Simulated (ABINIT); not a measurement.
# Quasiparticle gap of Mg2Ge (Fm-3m) in ABINIT, part 3 of 3

Wanted: ground state, empty states, screening and self-energy for Mg2Ge (Fm-3m).

ABINIT 10.8.3; PBE and many-body steps on it, plane waves. Known limits of the many-body steps: not at the basis limit; mesh may overstate the screening; no spin-orbit coupling; coarse k mesh.

So far. Step 4 (Empty states on the mesh, 4×4×4 mesh, 75 bands): On this mesh the gap is 0.135 eV. Step 5 (Screening, 4×4×4 mesh, 69 bands, screening to 108.8 eV): Local fields lower ε∞ by 11 %.

The database entry behind the starting cell differs from later determinations by our own check (0.1 to 0.3 % short, probably kX units), so it need not match the best structure at ambient conditions.

### Step 6. Self-energy, 4×4×4 mesh, 69 bands, screening to 108.8 eV

The self-energy is evaluated for the states that the input lists, and the levels follow from it, in one-shot runs by the linearised quasiparticle equation.

This step: G0W0 on PBE, plane waves, norm-conserving pseudopotentials.

run.abi

```
acell 3*1.0 Angstrom
rprim 
  0.000000000000 3.189000000000 3.189000000000
  3.189000000000 0.000000000000 3.189000000000
  3.189000000000 3.189000000000 -0.000000000000
ntypat 2
znucl 12 32
natom 3
typat 1 1 2
xred 
  0.250000000000 0.250000000000 0.250000000000
  0.750000000000 0.750000000000 0.750000000000
  0.000000000000 0.000000000000 0.000000000000
pp_dirpath "pseudos"
pseudos "Mg.upf, Ge.upf"
ecut 56
ngkpt 4 4 4
nshiftk 1
shiftk 0 0 0
kptopt 1
chksymbreak 0
istwfk *1
occopt 1
irdwfk 1
optdriver 4
nband 69
gwcalctyp 0
ecutsigx 56
symsigma 1
nkptgw 2
kptgw 
  0.0000000000 0.0000000000 0.0000000000
  0.5000000000 0.5000000000 0.0000000000
bdgw 
  19 25
  20 23
ecuteps 4
irdscr 1
ppmodel 1
indata_prefix "in"
outdata_prefix "out"
tmpdata_prefix "tmp"
```

The run is started by

```sh
OMP_NUM_THREADS=1 mpirun -n 4 abinit run.abi > log
```

Numbers of over 12 decimals in the logs are rounded to 6 here.

Output:

```text
.Version 10.8.3 of ABINIT. v10.8.2 released Aug 2026.

 Symmetries : space group Fm -3 m (#225); Bravais cF (face-center cubic)
[... echo of the input left out ...]
== DATASET  1 ==================================================================
-   mpi_nproc: 4, omp_nthreads: 1 (-1 if OMP is not activated)

--- !DatasetInfo
iteration_state: {dtset: 1, }
dimensions: {natom: 3, nkpt: 8, mband: 69, nsppol: 1, nspinor: 1, nspden: 1, mpw: 8801, }
cutoff_energies: {ecut:  56.0, pawecutdg:  -1.0, }
electrons: {nelect:   4.20000000E+01, charge:   0.00000000E+00, occopt:   1.00000000E+00, tsmear:   1.00000000E-02, }

 SIGMA: Calculation of the GW corrections

 Based on a program developped by R.W. Godby, V. Olevano, G. Onida, and L. Reining.
 Incorporated in ABINIT by V. Olevano, G.-M. Rignanese, and M. Torrent.
.Using double precision arithmetic ; gwpc =  8

[... cell and pseudopotentials left out ...]
--------------------------------------------------------------------------------

 ==== K-mesh for the wavefunctions ====
 Number of points in the irreducible wedge :     8
[... list of points left out ...]
 Together with 48 symmetry operations and time-reversal symmetry
 yields    64 points in the full Brillouin Zone.

 ==== Q-mesh for screening function ====
 Number of points in the irreducible wedge :     8
[... list of points left out ...]
 Together with 48 symmetry operations and time-reversal symmetry
 yields    64 points in the full Brillouin Zone.

 vcoul_init : cutoff-mode = AUXILIARY_FUNCTION
 q-points for optical limit:   1
     1)      0.000010    0.000020    0.000030
 setmesh: FFT mesh size selected  =    60x   60x   60
          total number of points  =       216000

 Number of electrons calculated from density =   42.0000; Expected =   42.0000
 average of density, n =  0.095953
 r_s =    1.3550
 omega_plasma =   29.8803 [eV]

 === KS Band Gaps ===
  >>>> For spin  1
   Minimum direct gap =   1.0453 [eV], located at k-point      :   0.0000  0.0000  0.0000
   Fundamental gap    =   0.1347 [eV], Top of valence bands at :   0.0000  0.0000  0.0000
                                       Bottom of conduction at :   0.5000  0.5000  0.0000
 SIGMA fundamental parameters:
 PLASMON POLE MODEL  1
 number of plane-waves for SigmaX                 8801
 number of plane-waves for SigmaC and W            169
 number of plane-waves for wavefunctions          8801
 number of bands                                    69
 number of independent spin polarizations            1
 number of spinorial components                      1
 number of k-points in IBZ                           8
 number of q-points in IBZ                           8
 number of symmetry operations                      48
 number of k-points in BZ                           64
 number of q-points in BZ                           64
 number of frequencies for dSigma/dE                 9
 frequency step for dSigma/dE [eV]                0.25
 number of omega for Sigma on real axis              0
 max omega for Sigma on real axis  [eV]           0.00
 zcut for avoiding poles [eV]                     0.10

 EPSILON^-1 parameters (SCR file):
 dimension of the eps^-1 matrix on file            169
 dimension of the eps^-1 matrix used               169
 number of plane-waves for wavefunctions          8801
 number of bands                                    69
 number of q-points in IBZ                           8
 number of frequencies                               2
 number of real frequencies                          1
 number of imag frequencies                          1

 matrix elements of self-energy operator (all in [eV])

 Perturbative Calculation

--- !SelfEnergy_ee
iteration_state: {dtset: 1, }
kpoint     : [   0.000,    0.000,    0.000, ]
spin       : 1
KS_gap     :    1.045
QP_gap     :    1.569
Delta_QP_KS:    0.524
data: !SigmaeeData |
     Band     E0 <VxcDFT>   SigX SigC(E0)      Z dSigC/dE  Sig(E)    E-E0       E
       19   4.964 -11.379 -12.605   1.033   0.775  -0.290 -11.528  -0.149   4.815
       20   4.964 -11.379 -12.605   1.033   0.775  -0.290 -11.528  -0.149   4.815
       21   4.964 -11.379 -12.605   1.033   0.775  -0.290 -11.528  -0.149   4.815
       22   6.009 -11.247  -7.331  -3.438   0.783  -0.278 -10.872   0.375   6.384
       23   7.774  -9.833  -5.688  -3.772   0.772  -0.295  -9.544   0.289   8.063
       24   7.774  -9.833  -5.688  -3.772   0.772  -0.295  -9.544   0.289   8.063
       25   7.774  -9.833  -5.688  -3.772   0.772  -0.295  -9.544   0.289   8.063

--- !SelfEnergy_ee
iteration_state: {dtset: 1, }
kpoint     : [   0.500,    0.500,    0.000, ]
spin       : 1
KS_gap     :    2.156
QP_gap     :    2.481
Delta_QP_KS:    0.325
data: !SigmaeeData |
     Band     E0 <VxcDFT>   SigX SigC(E0)      Z dSigC/dE  Sig(E)    E-E0       E
       20   2.942 -10.548 -12.606   1.659   0.763  -0.311 -10.852  -0.304   2.639
       21   2.942 -10.548 -12.606   1.659   0.763  -0.311 -10.852  -0.304   2.639
       22   5.099  -8.133  -4.808  -3.299   0.788  -0.270  -8.112   0.021   5.120
       23   5.507  -9.743  -6.202  -3.317   0.782  -0.279  -9.567   0.175   5.683

== END DATASET(S) ==============================================================
================================================================================

 -outvars: echo values of variables after computation  --------
           etotal      0.0000000000E+00
            nband          69
             nkpt           8
          spgroup         225
 [... the other variables as echoed above ...]

 Calculation completed.
```

Wall time 10 s (4 MPI ranks of Arm Neoverse V1, shared host); peak memory 1.4 GiB.

Numbers from this step:

```yaml
g0w0_gap_on_the_points_computed: 0.3050 eV
starting_gap_on_the_mesh: 0.1350 eV
k_of_the_valence_top: 0, 0, 0
k_of_the_conduction_bottom: 0.5, 0.5, 0
z_at_the_valence_top: 0.775
z_at_the_conduction_bottom: 0.788
least_direct_g0w0_gap_on_the_computed_points: 1.569 eV
```

The gap on the mesh goes from 0.13 eV to 0.30 eV, a correction of +0.17 eV.

Limits: finite bands, cutoff and mesh; no spin-orbit coupling; coarse k mesh. v1 is the top filled band, c1 the lowest empty one. Levels before and after the correction, in eV, zero at the valence-band top of each column:

|  | conduction bottom | valence top |
| --- | --- | --- |
| Kohn-Sham | 0.13 | 0.00 |
| G0W0 | 0.30 | 0.00 |

|  | level | energy (eV) |
| --- | --- | --- |
| Kohn-Sham | Γ v3-v1 | 0.000 |
| Kohn-Sham | Γ c1 | 1.045 |
| Kohn-Sham | Γ c2-c4 | 2.811 |
| Kohn-Sham | (0.5 0.5 0) v2-v1 | -2.022 |
| Kohn-Sham | (0.5 0.5 0) c1 | 0.135 |
| Kohn-Sham | (0.5 0.5 0) c2 | 0.543 |
| G0W0 | Γ v3-v1 | 0.000 |
| G0W0 | Γ c1 | 1.569 |
| G0W0 | Γ c2-c4 | 3.248 |
| G0W0 | (0.5 0.5 0) v2-v1 | -2.176 |
| G0W0 | (0.5 0.5 0) c1 | 0.305 |
| G0W0 | (0.5 0.5 0) c2 | 0.868 |

### Step 7. Where the time went

Times are wall times on 4 MPI ranks of Arm Neoverse V1, shared host, good to a factor of about two.

| step | time | share | memory (GiB) |
| --- | --- | --- | --- |
| ground state | 44 s | 21 % | 0.49 |
| bands along the symmetry lines | 58 s | 28 % | 0.51 |
| empty states on the mesh | 34 s | 17 % | 0.42 |
| screening | 60 s | 29 % | 1.8 |
| self-energy | 10 s | 5 % | 1.4 |

### Step 8. Results

| Item | Value |
| --- | --- |
| PBE gap | 0.13 eV, indirect |
| G0W0 gap on the mesh | 0.30 eV |
| GW settings | 4×4×4 mesh, 69 bands, screening to 108.8 eV, Godby-Needs plasmon pole |
| known limits | not at the basis limit; mesh may overstate the screening; no spin-orbit coupling; coarse k mesh |

In words: G0W0 moves the gap on the mesh from 0.13 eV to 0.30 eV (+0.17 eV), with Z of 0.78 and 0.79 at the edges. Local fields lower the RPA ε∞ on this mesh from 41.95 to 37.22. Only 2 of the mesh's irreducible points were corrected, so a valley elsewhere could overtake. Bands and cutoff are finite, so the gap is not at the basis limit. The miss can reach some tenths of an eV and take either sign; the mesh is an error of its own. In the G0W0 run levels were corrected at 2 k points alone, so a gap called «on the mesh» is the least over those, and an edge elsewhere would be missed. The 4×4×4 mesh is coarse for this cell, which bears on the long-range parts of exchange and screening. The RPA ε∞ on this mesh reaches over 25; with a narrow direct gap a coarse mesh can overstate it, and the correction is then too small. The many-body steps are scalar-relativistic: spin-orbit coupling is not in them.

[Paths, hosts, dates, memory and timing lines, banners, echoed tables and standing remarks are left out of the program output.]

[Logs are printed without paths, hosts, clocks, repeated set-up lines and the standing remarks that a program may print on its own settings, such as how far it seeks lower states.]

[Runs of the session that timed out or met a known fault of the program may be left out.]

[Hosts, paths, dates, database ids (printed as entryN), source tags and the programs' standing remarks are cut or masked in the printed files.]

[G0W0 gaps are taken among the corrected bands and points alone; a level outside them can change the order at an edge.]

[Where the unnamed code stands beside ABINIT at settings called matched, ABINIT's density can come from a denser mesh and the files from another edition; pairs whose starting gaps differed by over 0.03 eV were left out, so agreement reads better than it is.]
